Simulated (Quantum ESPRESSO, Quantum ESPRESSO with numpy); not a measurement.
# Band extrema and thermoelectric coefficients of NaHO, part 5 of 5

How do electrons and holes move in NaHO? Find the band edges, their curvature and the transport coefficients against doping.

Quantum ESPRESSO 7.5; DFT PBEsol, scalar-relativistic, plane waves, GBRV ultrasoft pseudopotentials.

So far, gap on the ground-state mesh (eV): step 2 (a first look on a coarse mesh) 3.21; step 3 (relaxation) 3.36. The relaxed cell has a = 3.757, c = 7.393 Å (conventional setting).

### 7. Effective masses

Central differences along 13 directions give the curvature at each extremum. Two step lengths are used, which the caption names.

File bands.in:

```
&CONTROL
  verbosity = 'high'
  calculation = 'bands'
  prefix      = 'x'
  outdir      = './tmp'
  pseudo_dir  = './pseudo'
/
&SYSTEM
  nbnd = 17
  ibrav       = 0
  nat         = 3
  ntyp        = 3
  ecutwfc     = 45.0
  ecutrho     = 270.0
  occupations = 'fixed'
/
&ELECTRONS
  diago_full_acc = .true.
  diago_thr_init = 1.0d-9
  conv_thr         = 1.0d-12
  mixing_beta      = 0.7
  electron_maxstep = 100
/
ATOMIC_SPECIES
 Na     22.9898  Na.upf
 H       1.0080  H.upf
 O      15.9990  O.upf
CELL_PARAMETERS angstrom
     1.878585721    1.084601972    2.464247079
    -1.878585721    1.084601972    2.464247079
     0.000000000   -2.169203944    2.464247079
ATOMIC_POSITIONS crystal
 Na     0.017085972   0.017085972   0.017085972
 H      0.614552942   0.614552942   0.614552942
 O      0.481566086   0.481566086   0.481566086
K_POINTS crystal
 106
   0.000000000  0.000000000  0.000000000 1
   0.002391890 -0.002391890  0.000000000 1
   0.001380958  0.001380958 -0.002761916 1
   0.003137577  0.003137577  0.003137577 1
   0.002667806 -0.000714837 -0.001952970 1
   0.000714837 -0.002667806  0.001952970 1
   0.003909923  0.000527280  0.002218602 1
  -0.000527280 -0.003909923 -0.002218602 1
      [... 98 more points cut here ...]
```

On the command line:

```bash
$ OMP_NUM_THREADS=1 mpirun -n 4 pw.x -nk 4 -in bands.in > bands.out
```

What it wrote:

```text
[banner, memory and clock lines left out]
Program PWSCF v.7.5

     Atomic positions and unit cell read from directory:
     ./tmp/x.save/

     Message from routine setup:
     using ibrav=0 with symmetry is DISCOURAGED, use correct ibrav instead

     G-vector sticks info

     bravais-lattice index     =            0
     lattice parameter (alat)  =       6.2039  a.u.
     unit-cell volume          =     203.2982 (a.u.)^3
     number of atoms/cell      =            3
     number of atomic types    =            3
     number of electrons       =        16.00
     number of Kohn-Sham states=           17
     kinetic-energy cutoff     =      45.0000  Ry
     charge density cutoff     =     270.0000  Ry
     Exchange-correlation= SLA  PW   PSX  PSC
                           (   1   4  10   8   0   0   0)

     celldm(1)=   6.203934  celldm(2)=   0.000000  celldm(3)=   0.000000
     celldm(4)=   0.000000  celldm(5)=   0.000000  celldm(6)=   0.000000

     crystal axes: (cart. coord. in units of alat)
               a(1) = (   0.572220   0.330371   0.750613 )
               a(2) = (  -0.572220   0.330371   0.750613 )
               a(3) = (   0.000000  -0.660742   0.750613 )

     reciprocal axes: (cart. coord. in units 2 pi/alat)
               b(1) = (  0.873790  0.504483  0.444082 )
               b(2) = ( -0.873790  0.504483  0.444082 )
               b(3) = ( -0.000000 -1.008966  0.444082 )

     PseudoPot. # 1 for Na read from file:
     ./pseudo/Na.upf
     Pseudo is Ultrasoft, Zval =  9.0
     Using radial grid of  819 points,  5 beta functions with:
                l(1) =   0
                l(2) =   0
                l(3) =   1
                l(4) =   1
                l(5) =   2
     Q(r) pseudized with  8 coefficients,  rinner =    1.250   1.250   1.250
                                                       1.250   1.250

     PseudoPot. # 2 for H  read from file:
     ./pseudo/H.upf
     Pseudo is Ultrasoft, Zval =  1.0
     Using radial grid of  615 points,  2 beta functions with:
                l(1) =   0
                l(2) =   0
     Q(r) pseudized with  8 coefficients,  rinner =    0.700

     PseudoPot. # 3 for O  read from file:
     ./pseudo/O.upf
     Pseudo is Ultrasoft + core correction, Zval =  6.0
     Using radial grid of  737 points,  5 beta functions with:
                l(1) =   0
                l(2) =   0
                l(3) =   1
                l(4) =   1
                l(5) =   2
     Q(r) pseudized with  8 coefficients,  rinner =    0.900   0.900   0.900
                                                       0.900   0.900

     atomic species   valence    mass     pseudopotential
     Na                9.00    22.98980     Na( 1.00)
     H                 1.00     1.00800     H ( 1.00)
     O                 6.00    15.99900     O ( 1.00)

      6 Sym. Ops. (no inversion) found

   Cartesian axes

     site n.     atom                  positions (alat units)
         1        Na     tau(   1) = (   0.0000000  -0.0000000   0.0384748  )
         2        H      tau(   2) = (  -0.0000000   0.0000000   1.3838740  )
         3        O      tau(   3) = (   0.0000000   0.0000000   1.0844090  )

   Crystallographic axes

     site n.     atom                  positions (cryst. coord.)
         1        Na     tau(   1) = (  0.0170860  0.0170860  0.0170860  )
         2        H      tau(   2) = (  0.6145529  0.6145529  0.6145529  )
         3        O      tau(   3) = (  0.4815661  0.4815661  0.4815661  )

     number of k points=   106
                       cart. coord. in units 2pi/alat
        k(    1) = (   0.0000000   0.0000000   0.0000000), wk =   0.0188679
        k(    2) = (   0.0041800  -0.0000000   0.0000000), wk =   0.0188679
        k(    3) = (   0.0000000   0.0041800  -0.0000000), wk =   0.0188679
        k(    4) = (  -0.0000000   0.0000000   0.0041800), wk =   0.0188679
        k(    5) = (   0.0029557   0.0029557  -0.0000000), wk =   0.0188679
        k(    6) = (   0.0029557  -0.0029557   0.0000000), wk =   0.0188679
        [...]

                       cryst. coord.
        k(    1) = (   0.0000000   0.0000000   0.0000000), wk =   0.0188679
        k(    2) = (   0.0023919  -0.0023919   0.0000000), wk =   0.0188679
        k(    3) = (   0.0013810   0.0013810  -0.0027619), wk =   0.0188679
        k(    4) = (   0.0031376   0.0031376   0.0031376), wk =   0.0188679
        k(    5) = (   0.0026678  -0.0007148  -0.0019530), wk =   0.0188679
        k(    6) = (   0.0007148  -0.0026678   0.0019530), wk =   0.0188679
        [...]

     Dense  grid:    15211 G-vectors     FFT dimensions: (  36,  36,  36)

     Smooth grid:     8275 G-vectors     FFT dimensions: (  27,  27,  27)

     Dynamical RAM for                 wfc:       0.27 MB

     Dynamical RAM for     wfc (w. buffer):       0.27 MB

     Dynamical RAM for           str. fact:       0.70 MB

     Dynamical RAM for           local pot:       0.00 MB

     Dynamical RAM for          nlocal pot:       0.44 MB

     Dynamical RAM for                qrad:       2.83 MB

     Dynamical RAM for          rho,v,vnew:       1.76 MB

     Dynamical RAM for           G-vectors:       0.93 MB

     Dynamical RAM for          h,s,v(r/c):       0.05 MB

     Dynamical RAM for          <psi|beta>:       0.01 MB

     Dynamical RAM for                 psi:       0.54 MB

     Dynamical RAM for                hpsi:       0.54 MB

     Dynamical RAM for                spsi:       0.54 MB

     Dynamical RAM for      wfcinit/wfcrot:       0.54 MB

     Dynamical RAM for           addusdens:       6.38 MB

     Check: negative core charge=   -0.000003

     The potential is recalculated from file :
     ./tmp/x.save/charge-density

     Starting wfcs are   10 randomized atomic wfcs +    7 random wfcs

     Band Structure Calculation
     Davidson diagonalization with overlap

     Computing kpt #:     1  of    27 on this pool

     Computing kpt #:     2  of    27 on this pool

     Computing kpt #:     3  of    27 on this pool

     Computing kpt #:     4  of    27 on this pool

     Computing kpt #:     5  of    27 on this pool

     Computing kpt #:     6  of    27 on this pool

     Computing kpt #:     7  of    27 on this pool

     Computing kpt #:     8  of    27 on this pool

     Computing kpt #:     9  of    27 on this pool

     Computing kpt #:    10  of    27 on this pool

     Computing kpt #:    11  of    27 on this pool

     Computing kpt #:    12  of    27 on this pool

     Computing kpt #:    13  of    27 on this pool

     Computing kpt #:    14  of    27 on this pool

     Computing kpt #:    15  of    27 on this pool

     Computing kpt #:    16  of    27 on this pool

[...]
Computing kpt #:    20  of    27 on this pool

     Computing kpt #:    21  of    27 on this pool

     Computing kpt #:    22  of    27 on this pool

     Computing kpt #:    23  of    27 on this pool

     Computing kpt #:    24  of    27 on this pool

     Computing kpt #:    25  of    27 on this pool

     Computing kpt #:    26  of    27 on this pool

     Computing kpt #:    27  of    27 on this pool

     ethr =  1.00E-09,  avg # of iterations = 18.7

     End of band structure calculation

          k = 0.0000 0.0000 0.0000 (  1047 PWs)   bands (ev):

   -46.9025 -18.9725 -18.9725 -18.9560 -15.1820  -1.3260   1.9091   1.9091
     5.2661  15.0657  15.0657  15.4698  19.5330  20.5888  20.5888  23.0173
    23.0173

          k = 0.0042-0.0000 0.0000 (  1047 PWs)   bands (ev):

   -46.9025 -18.9725 -18.9725 -18.9560 -15.1820  -1.3261   1.9086   1.9090
     5.2667  15.0619  15.0658  15.4732  19.5328  20.5887  20.5896  23.0173
    23.0178

          k = 0.0000 0.0042-0.0000 (  1047 PWs)   bands (ev):

   -46.9025 -18.9725 -18.9725 -18.9560 -15.1820  -1.3261   1.9086   1.9090
     5.2667  15.0619  15.0658  15.4732  19.5328  20.5887  20.5896  23.0173
    23.0178

          k =-0.0000 0.0000 0.0042 (  1047 PWs)   bands (ev):

   -46.9025 -18.9725 -18.9725 -18.9560 -15.1820  -1.3263   1.9090   1.9090
     5.2666  15.0659  15.0659  15.4683  19.5345  20.5876  20.5876  23.0185
    23.0185

     [... levels at further points cut ...]
          k = 0.0091-0.0091-0.0091 (  1049 PWs)   bands (ev):

   -46.9025 -18.9728 -18.9725 -18.9561 -15.1812  -1.3280   1.9042   1.9088
     5.2741  15.0329  15.0685  15.4932  19.5388  20.5727  20.6011  23.0179
    23.0325

     XML data file, pseudopotentials, collected wavefunctions
```

The job ended after 2.5 s (4 MPI ranks of AMD EPYC 9R45 (Zen 5), shared host; peak memory 0.09 GiB).

This step gave:

| Item | Value |
| --- | --- |
| gap | 3.357 eV |
| least direct gap at the extrema | 3.357 eV |

Principal masses from central differences at 0.008 and 0.03 1/Å; none where several bands meet, where no mass tensor could be fitted or where the gap at the point is too small for a parabola; 0.04 and 0.08 1/Å away from Γ, extrapolated to zero step, since the plane-wave count jumps with k. Band extrema:

| band | point | k1 | k2 | k3 | valleys in the zone | degeneracy | E - E_VBM (eV) | direct gap there (eV) | m1 (m_e) | m2 (m_e) | m3 (m_e) | DOS mass of one valley (m_e) | conductivity mass (m_e) | non-parabolicity (1/eV) |
| --- | --- | --- | --- | --- | --- | --- | --- | --- | --- | --- | --- | --- | --- | --- |
| conduction | Γ | 0 | 0 | 0 | 1 | 1 | 3.357 | 3.357 | 0.407 | 0.407 | 0.476 | 0.429 | 0.428 | - |
| valence | Γ | 0 | 0 | 0 | 1 | 2 | 0 | 3.357 | - | - | - | - | - | - |

Cartesian directions of the cell. Directional masses, by row:

| band | point | branch from the edge | offset from the edge (eV) | m along 100 (m_e) | m along 010 (m_e) | m along 001 (m_e) | m along 110 (m_e) | m along 101 (m_e) | m along 011 (m_e) | m along 111 (m_e) |
| --- | --- | --- | --- | --- | --- | --- | --- | --- | --- | --- |
| conduction | Γ | 1 | 0 | 0.407 | 0.407 | 0.476 | 0.407 | 0.439 | 0.439 | 0.428 |
| valence | Γ | 1 | 0 | 5.79 | 5.7 | 3.71 | 5.8 | 5.34 | 2.58 | 12.2 |
| valence | Γ | 2 | 0 | 0.558 | 0.558 | 3.71 | 0.558 | 0.942 | 1.17 | 0.713 |

Band alignment, in eV, zero at the valence-band maximum:

|  | energy (eV) |
| --- | --- |
| conduction Γ | 3.36 |
| valence Γ | 0.00 |
| valence Γ | 0.00 |

The refined gap is 3.357 eV, within a few meV of the value on the ground-state mesh.

### 8. Boltzmann transport at constant relaxation time

The bands are interpolated by star functions and summed on a fine mesh. With rigid bands and one relaxation time τ, the Seebeck coefficient is free of τ and the conductivities scale with it.

This step: DFT PBEsol, scalar-relativistic, plane waves, GBRV ultrasoft pseudopotentials (Quantum ESPRESSO with numpy post-processing).

Numbers from this step:

```
hole density-of-states mass at 300 K     : 7.94 m_e, all valleys
electron density-of-states mass at 300 K : 0.435 m_e, all valleys; rough where light
gap used                                 : 3.357 eV
```

Rigid bands, constant relaxation time; rows that the mesh does not resolve are left out; y agrees with x. Transport, by row, the first 40 of 46 rows:

| T (K) | doping (cm^-3, + holes) | mu - E_VBM (eV) | S x (uV/K) | S z (uV/K) | sigma/tau x (1/(Ω m s)) | sigma/tau z (1/(Ω m s)) | kappa_e/tau x (W/(m K s)) | kappa_e/tau z (W/(m K s)) | S² sigma/tau x (W/(m K² s)) | S² sigma/tau z (W/(m K² s)) | R_H, B along z (cm³/C) | Lorenz number (1e-8 V²/K²) | conductivity mass (m_e) | minority/majority carriers | mean S with tau ~ 1/DOS (uV/K) |
| --- | --- | --- | --- | --- | --- | --- | --- | --- | --- | --- | --- | --- | --- | --- | --- |
| 300 | -1.00e21 | 4.083 | -11 | -13.4 | 4.98e19 | 4.86e19 | 3.58e14 | 3.42e14 | 6.00e9 | 8.79e9 | -0.0062 | 2.38 | 0.57 | 1.50e-69 | -5.8 |
| 300 | -3.00e20 | 3.707 | -30.9 | -34 | 1.73e19 | 1.59e19 | 1.27e14 | 1.14e14 | 1.65e10 | 1.84e10 | -0.0209 | 2.43 | 0.502 | 9.80e-63 | -12.6 |
| 300 | -1.00e19 | 3.378 | -196.3 | -196.9 | 6.61e17 | 5.82e17 | 3.86e12 | 3.42e12 | 2.54e10 | 2.26e10 | -0.626 | 1.95 | 0.444 | 1.00e-55 | -161 |
| 300 | -3.00e18 | 3.338 | -292.7 | -293.6 | 1.99e17 | 1.75e17 | 1.12e12 | 9.91e11 | 1.71e10 | 1.51e10 | -2.09 | 1.88 | 0.442 | 1.60e-54 | -251.3 |
| 300 | -1.00e18 | 3.307 | -385.1 | -386.1 | 6.66e16 | 5.84e16 | 3.71e11 | 3.27e11 | 9.87e9 | 8.71e9 | -6.26 | 1.86 | 0.441 | 1.50e-53 | -341.9 |
| 300 | -1.00e17 | 3.247 | -582.5 | -583.5 | 6.66e15 | 5.84e15 | 3.70e10 | 3.25e10 | 2.26e9 | 1.99e9 | -62.6 | 1.85 | 0.441 | 1.60e-51 | -538.5 |
| 300 | 1.00e17 | 0.2232 | 962 | 961.3 | 1.12e15 | 7.05e14 | 6.07e9 | 4.13e9 | 1.04e9 | 6.52e8 | 80.6 | 1.84 | 2.86 | 1.60e-51 | 906.1 |
| 300 | 1.00e18 | 0.1637 | 763.6 | 762.9 | 1.12e16 | 7.05e15 | 6.07e10 | 4.13e10 | 6.55e9 | 4.10e9 | 8.06 | 1.84 | 2.86 | 1.60e-53 | 707.7 |
| 300 | 3.00e18 | 0.1352 | 669 | 668.3 | 3.37e16 | 2.12e16 | 1.82e11 | 1.24e11 | 1.51e10 | 9.44e9 | 2.68 | 1.84 | 2.87 | 1.80e-54 | 613.1 |
| 300 | 1.00e19 | 0.104 | 565.3 | 564.7 | 1.12e17 | 7.05e16 | 6.07e11 | 4.13e11 | 3.59e10 | 2.25e10 | 0.805 | 1.84 | 2.87 | 1.60e-55 | 509.5 |
| 300 | 3.00e19 | 0.0753 | 470.9 | 470.5 | 3.37e17 | 2.11e17 | 1.82e12 | 1.24e12 | 7.46e10 | 4.67e10 | 0.268 | 1.84 | 2.87 | 1.80e-56 | 415.2 |
| 300 | 1.00e20 | 0.0431 | 368.1 | 368.3 | 1.12e18 | 7.00e17 | 6.11e12 | 4.13e12 | 1.52e11 | 9.50e10 | 0.0798 | 1.85 | 2.88 | 1.50e-57 | 312.9 |
| 300 | 3.00e20 | 0.0119 | 276.2 | 278 | 3.34e18 | 2.08e18 | 1.85e13 | 1.24e13 | 2.55e11 | 1.61e11 | 0.0261 | 1.88 | 2.9 | 1.50e-58 | 222.2 |
| 300 | 1.00e21 | -0.0289 | 182.4 | 187.1 | 1.08e19 | 6.74e18 | 6.25e13 | 4.10e13 | 3.60e11 | 2.36e11 | 0.00748 | 1.95 | 2.97 | 9.50e-60 | 132 |
| 600 | -1.00e21 | 4.079 | -28.6 | -30.7 | 4.93e19 | 4.78e19 | 7.09e14 | 6.89e14 | 4.03e10 | 4.50e10 | -0.00624 | 2.4 | 0.577 | 9.70e-35 | -12.2 |
| 600 | -3.00e20 | 3.701 | -59.6 | -61.8 | 1.72e19 | 1.58e19 | 2.36e14 | 2.18e14 | 6.14e10 | 6.04e10 | -0.0208 | 2.29 | 0.504 | 4.90e-31 | -30.8 |
| 600 | -1.00e20 | 3.517 | -111.8 | -113.5 | 6.16e18 | 5.52e18 | 7.76e13 | 7.04e13 | 7.70e10 | 7.12e10 | -0.0625 | 2.11 | 0.474 | 5.10e-29 | -73.7 |
| 600 | -3.00e19 | 3.401 | -193.6 | -195.1 | 1.91e18 | 1.70e18 | 2.22e13 | 2.00e13 | 7.14e10 | 6.45e10 | -0.209 | 1.95 | 0.461 | 1.60e-27 | -152.6 |
| 600 | -1.00e19 | 3.328 | -280.9 | -282.3 | 6.42e17 | 5.69e17 | 7.22e12 | 6.49e12 | 5.06e10 | 4.54e10 | -0.626 | 1.88 | 0.456 | 2.00e-26 | -237.9 |
| 600 | -3.00e18 | 3.26 | -381.9 | -383.3 | 1.93e17 | 1.71e17 | 2.14e12 | 1.93e12 | 2.82e10 | 2.52e10 | -2.09 | 1.86 | 0.455 | 2.50e-25 | -337.7 |
| 600 | -1.00e18 | 3.201 | -475.7 | -477.2 | 6.45e16 | 5.71e16 | 7.13e11 | 6.40e11 | 1.46e10 | 1.30e10 | -6.26 | 1.85 | 0.454 | 2.30e-24 | -431.2 |
| 600 | -1.00e17 | 3.081 | -673.8 | -675.2 | 6.45e15 | 5.71e15 | 7.12e10 | 6.39e10 | 2.93e9 | 2.60e9 | -62.6 | 1.85 | 0.454 | 2.30e-22 | -629 |
| 600 | 1.00e17 | 0.5058 | 1049 | 1056 | 9.88e14 | 6.40e14 | 9.02e9 | 6.28e9 | 1.09e9 | 7.13e8 | 72.2 | 1.55 | 3.23 | 2.30e-22 | 1002 |
| 600 | 1.00e18 | 0.3867 | 850.3 | 857.2 | 9.88e15 | 6.40e15 | 9.02e10 | 6.28e10 | 7.14e9 | 4.70e9 | 7.22 | 1.55 | 3.23 | 2.30e-24 | 804 |
| 600 | 3.00e18 | 0.3299 | 755.6 | 762.6 | 2.96e16 | 1.92e16 | 2.70e11 | 1.88e11 | 1.69e10 | 1.12e10 | 2.41 | 1.55 | 3.23 | 2.60e-25 | 709.4 |
| 600 | 1.00e19 | 0.2676 | 651.9 | 658.9 | 9.88e16 | 6.40e16 | 9.02e11 | 6.28e11 | 4.20e10 | 2.78e10 | 0.722 | 1.55 | 3.23 | 2.30e-26 | 605.7 |
| 600 | 3.00e19 | 0.2106 | 557.3 | 564.3 | 2.96e17 | 1.92e17 | 2.70e12 | 1.88e12 | 9.20e10 | 6.11e10 | 0.24 | 1.55 | 3.23 | 2.60e-27 | 511.2 |
| 600 | 1.00e20 | 0.1477 | 453.8 | 460.9 | 9.85e17 | 6.38e17 | 9.01e12 | 6.27e12 | 2.03e11 | 1.36e11 | 0.072 | 1.55 | 3.24 | 2.30e-28 | 408.1 |
| 600 | 3.00e20 | 0.0891 | 360 | 367.2 | 2.94e18 | 1.91e18 | 2.70e13 | 1.88e13 | 3.81e11 | 2.57e11 | 0.0238 | 1.56 | 3.25 | 2.50e-29 | 315.2 |
| 600 | 1.00e21 | 0.0205 | 259 | 266.5 | 9.64e18 | 6.29e18 | 8.95e13 | 6.22e13 | 6.47e11 | 4.47e11 | 0.00702 | 1.57 | 3.31 | 2.00e-30 | 217.4 |
| 900 | -1.00e21 | 4.073 | -42.8 | -46 | 4.90e19 | 4.76e19 | 1.03e15 | 1.01e15 | 8.99e10 | 1.01e11 | -0.00625 | 2.35 | 0.581 | 5.30e-23 | -19.5 |
| 900 | -3.00e20 | 3.689 | -86.8 | -89.9 | 1.70e19 | 1.57e19 | 3.32e14 | 3.10e14 | 1.28e11 | 1.27e11 | -0.0209 | 2.18 | 0.51 | 2.50e-20 | -50.6 |
| 900 | -1.00e20 | 3.494 | -152 | -154.7 | 6.03e18 | 5.44e18 | 1.08e14 | 9.95e13 | 1.39e11 | 1.30e11 | -0.0626 | 2 | 0.483 | 9.20e-19 | -107.2 |
| 900 | -3.00e19 | 3.357 | -242.5 | -244.9 | 1.86e18 | 1.66e18 | 3.15e13 | 2.88e13 | 1.09e11 | 9.97e10 | -0.209 | 1.9 | 0.472 | 1.80e-17 | -195 |
| 900 | -1.00e19 | 3.258 | -333 | -335.3 | 6.23e17 | 5.57e17 | 1.04e13 | 9.47e12 | 6.91e10 | 6.27e10 | -0.627 | 1.86 | 0.469 | 1.90e-16 | -284.5 |
| 900 | -3.00e18 | 3.16 | -435.2 | -437.5 | 1.88e17 | 1.68e17 | 3.09e12 | 2.83e12 | 3.55e10 | 3.21e10 | -2.09 | 1.84 | 0.467 | 2.30e-15 | -386.3 |
| 900 | -1.00e18 | 3.074 | -529.4 | -531.7 | 6.26e16 | 5.59e16 | 1.03e12 | 9.41e11 | 1.75e10 | 1.58e10 | -6.27 | 1.84 | 0.467 | 2.10e-14 | -480.4 |
| 900 | -1.00e17 | 2.894 | -727.6 | -729.9 | 6.26e15 | 5.59e15 | 1.03e11 | 9.40e10 | 3.31e9 | 2.98e9 | -62.7 | 1.84 | 0.467 | 2.10e-12 | -678.6 |
| 900 | 1.00e17 | 0.809 | 1090 | 1100 | 8.79e14 | 5.91e14 | 1.04e10 | 7.64e9 | 1.04e9 | 7.15e8 | 71.3 | 1.35 | 3.6 | 2.10e-12 | 1055 |
| 900 | 1.00e18 | 0.6304 | 892.1 | 901.3 | 8.79e15 | 5.91e15 | 1.04e11 | 7.64e10 | 6.99e9 | 4.80e9 | 7.13 | 1.35 | 3.6 | 2.10e-14 | 856.7 |

Mean of the diagonal. Table of Seebeck coefficient by p-type doping:

| p-type doping (cm^-3) | 300 K (μV/K) | 600 K (μV/K) | 900 K (μV/K) |
| --- | --- | --- | --- |
| 1.0e17 | 962 | 1051 | 1094 |
| 1.0e18 | 763 | 853 | 895 |
| 3.0e18 | 669 | 758 | 800 |
| 1.0e19 | 565 | 654 | 697 |
| 3.0e19 | 471 | 560 | 602 |
| 1.0e20 | 368 | 456 | 498 |
| 3.0e20 | 277 | 362 | 404 |
| 1.0e21 | 184 | 262 | 301 |

The density of states by energy, zero at the valence-band maximum; read off at these points:

energy (eV), density of states (states/eV/cell) and a bar:
```
     -1.4       2.09 ###############
     -1.2       2.34 #################
     -1.0       2.37 #################
     -0.8       3.16 #######################
     -0.6       4.21 ##############################
     -0.4       3.13 ######################
     -0.2       2.53 ##################
      0.0       0.29 ##
      0.2       0.00 
      0.4       0.00 
      0.6       0.00 
      0.8       0.00 
      1.0       0.00 
      1.2       0.00 
      1.4       0.00 
      1.6       0.00 
      1.8       0.00 
      2.0       0.00 
      2.2       0.00 
      2.4       0.00 
      2.6       0.00 
      2.8       0.00 
      3.0       0.00 
      3.2       0.00 
      3.4       0.01 
      3.6       0.03 
      3.8       0.05 
      4.0       0.06 
      4.2       0.08 #
      4.4       0.10 #
      4.6       0.11 #
      4.8       0.13 #
```

Settings: bands on 12×12×12 points, 1105 star functions (5 a point), sums on 63×63×63; no shift of the gap.

The thermal density-of-states mass of electrons, 0.43 mₑ, agrees with 0.43 mₑ from the curvature and the valley count.

### 9. Outcome

- gap: 3.357 eV, direct
- valence-band maximum: Γ
- conduction-band minimum: Γ
- electron masses (mₑ): 0.407, 0.407, 0.476
- hole masses along [100], from the top branch down (mₑ): 5.79, 0.558
- hole masses along [001], from the top branch down (mₑ): 3.71, 3.71
- Seebeck coefficient at 300 K, n-type 1e19 cm⁻³ (x, y, z): -196, -196, -197 µV/K
- Seebeck coefficient at 300 K, p-type 1e19 cm⁻³ (x, y, z): 565, 565, 565 µV/K

What this shows: NaHO has a direct gap of 3.36 eV at this level, from Γ to Γ, with conductivity masses of 0.43 mₑ (from the curvature) for electrons and 2.9 mₑ (thermal average) for holes. The valence top is 2-fold degenerate, so holes have several branches whose masses depend on direction. Between 1e17 and 1e18 cm⁻³ the Seebeck coefficient of holes falls by 198 µV/K, the (k/e) ln 10 = 198 µV/K a decade of a non-degenerate gas. Semilocal functionals usually give gaps that are too small, and light masses that are too light along with them. An elastic constant combination is negative: this structure is mechanically unstable.

[Launcher and loader lines and one remark on files are left out of these logs.]

[Logs are printed without paths, hosts, clocks, repeated set-up lines and the standing remarks that a program may print on its own settings, such as how far it seeks lower states.]

[Hosts, paths, dates, database ids (printed as entryN), source tags and the programs' standing remarks are cut or masked in the printed files.]
